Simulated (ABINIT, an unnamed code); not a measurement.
NaHO (R3m), treated twice.

Symmetry: R3m, No. 160, trigonal system. Conventional cell: a = 3.811 Å, b = 3.811 Å, c = 7.622 Å, α = 90.00°, β = 90.00°, γ = 120.00°. Na has 3 H at 2.26 Å and 6 O at 2.44 to 2.65 Å nearest. H has 1 O at 0.97 Å and 3 Na at 2.26 Å nearest. O has 1 H at 0.97 Å and 6 Na at 2.44 to 2.65 Å nearest. Farther neighbours and most contacts between anions are not listed.

```xyz
3
Lattice="1.9057 1.1002 2.5405 -1.9057 1.1002 2.5405 0.0000 -2.2005 2.5405" Properties=species:S:1:pos:R:3 pbc="T T T"
Na    0.0000    0.0000    0.1069
H     0.0000    0.0000    4.6743
O     0.0000    0.0000    3.7031
```

The cell and positions are those that the Materials Project relaxed with its own functionals (PBE, PBE+U or r2SCAN), kept fixed.

The first (ABINIT, G0W0 on LDA, norm-conserving files, 4×4×4 mesh, 29 bands, screening to 114.3 eV, Godby-Needs plasmon pole) moved the gap on the mesh from 3.07 eV to 5.98 eV.

Question: What gap does the second give (ABINIT, G0W0 on LDA, norm-conserving files, 4×4×4 mesh, 59 bands, screening to 176.9 eV, Godby-Needs plasmon pole)?

6.03 eV, that is +0.05 eV from the first. More bands and a higher cutoff deepen the correlation part, unequally for the two edges.

In the G0W0 run levels were corrected at 1 k point alone, so a gap called «on the mesh» is the least over those, and an edge elsewhere would be missed.

The 4×4×4 mesh is coarse for this cell, which bears on the long-range parts of exchange and screening.

Wall times in the study that this comes from, which may hold more runs than are used here (ABINIT, LDA, NaHO, 3 atoms, cutoff 38 Ha), all on 1 thread of Arm Neoverse N1, shared host:

| run | k-mesh | bands | screening cutoff | frequencies | wall time |
| --- | --- | --- | --- | --- | --- |
| SCF | 6×6×6 | – | – | – | 50 s |
| states at fixed density | 4×4×4 | 63 | – | – | 60 s |
| screening | 4×4×4 | 29 | 4.2 Ha | plasmon pole | 32 s |
| G0W0 self-energy | 4×4×4 | 29 | 4.2 Ha | plasmon pole | 5.2 s |
| screening | 4×4×4 | 59 | 6.5 Ha | plasmon pole | 1.8 min |
| G0W0 self-energy | 4×4×4 | 59 | 6.5 Ha | plasmon pole | 12 s |

Each time is that of one step. Some steps read the files of earlier runs, which need not all be listed here.

[Paths, hosts, dates, memory and timing lines, banners, echoed tables and standing remarks are left out of the program output.]

[Logs are printed without paths, hosts, clocks, repeated set-up lines and the standing remarks that a program may print on its own settings, such as how far it seeks lower states.]

[Runs of the session that timed out or met a known fault of the program may be left out.]

[Hosts, paths, dates, database ids (printed as entryN), source tags and the programs' standing remarks are cut or masked in the printed files.]

[G0W0 gaps are taken among the corrected bands and points alone; a level outside them can change the order at an edge.]

[Where the unnamed code stands beside ABINIT at settings called matched, ABINIT's density can come from a denser mesh and the files from another edition; pairs whose starting gaps differed by over 0.03 eV were left out, so agreement reads better than it is.]
